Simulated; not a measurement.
# Settings and their price: liquid propylene carbonate at 300 K (117 atoms)

Density of this cell: 1.20 g/cm³. The cell holds 117 atoms: 36 C, 27 O and 54 H. Cell: a = 10.830 Å, b = 10.830 Å, c = 10.830 Å, α = 90.0°, β = 90.0°, γ = 90.0°. 9 propylene carbonate placed at random, at 1.2 g/cm³; overlaps pushed apart, then 10 ps at 400 K with MMFF94 bonds, angles, torsions, charges and radii (Halgren, J. Comput. Chem. 17, 490 (1996)) in harmonic and 12-6 forms. Snapshot after 20 ps at 300 K and fixed volume. The starting density is a measured one.

Geometry: as built.

Reference run: Kohn-Sham DFT, PBE+D3(BJ), PAW (set soft_2), plane waves, cutoff 420 eV, Γ point, fixed occupations.

```
r.m.s. force component                           : 1.106 eV/Å
pressure                                         : 1.988 GPa
gap (highest filled to lowest empty level) : 4.986 eV
SCF cycles                                       : 10
time                                             : 14 s on 4 threads of Arm Neoverse V2, shared host
```

Q: Estimate how much each variant changes the results, and its time and memory.
- support functions low
- dispersion D4
- cutoff 200 eV

Differences are against the plane-wave reference (Kohn-Sham DFT, PBE+D3(BJ), PAW (set soft_2), plane waves), whose r.m.s. force component is 1.11 eV/Å. Energies are set beside the reference only for runs with its functional, potentials and electron count. The program adds a Pulay correction for the finite basis to its stress, so pressure follows the cutoff otherwise than in a code without one. Times are for 4 threads of Arm Neoverse V2, shared host. The reference's time includes grids, which some other runs skip.

```tsv
run	Δ force, r.m.s. (meV/Å)	share of r.m.s. force (%)	Δ energy (meV/atom)	Δ pressure (GPa)	Δ gap (eV)	cycles	time	host memory (GiB)
reference	-	-	-	-	-	10	14 s	1.4
support functions low	5.95	0.537	-4.53	-0.0258	-3.0e-4	13	95 s	2.3
dispersion D4	14.1	1.27	-	-0.0241	0	10	15 s	1.4
cutoff 200 eV	813	73.5	2092	1.99	0.0895	11	6.8 s	0.62
```

The change to dispersion D4 moves the forces by 14 meV/Å r.m.s. (1.3 %). Among numerical settings the force difference runs from 5.9 meV/Å (support functions low) to 813 meV/Å (cutoff 200 eV). At 117 atoms the run with support functions low takes roughly 6.8 times the time of plane waves (whose run also made extra analyses, so the like-for-like ratio is larger), in 13 SCF cycles against 10. Differences between support functions and plane waves include what basis error the plane-wave run still has. 

[Logs are printed without paths, hosts, clocks, repeated set-up lines and the standing remarks that a program may print on its own settings, such as how far it seeks lower states.]

[Hosts, paths, dates, database ids (printed as entryN), source tags and the programs' standing remarks are cut or masked in the printed files.]

[The MMFF94 radii named for the starting cell were scaled by 0.96; in molecules described by MMFF94, hydrogen bound to N, O or S took a small fixed 12-6 site in their place.]
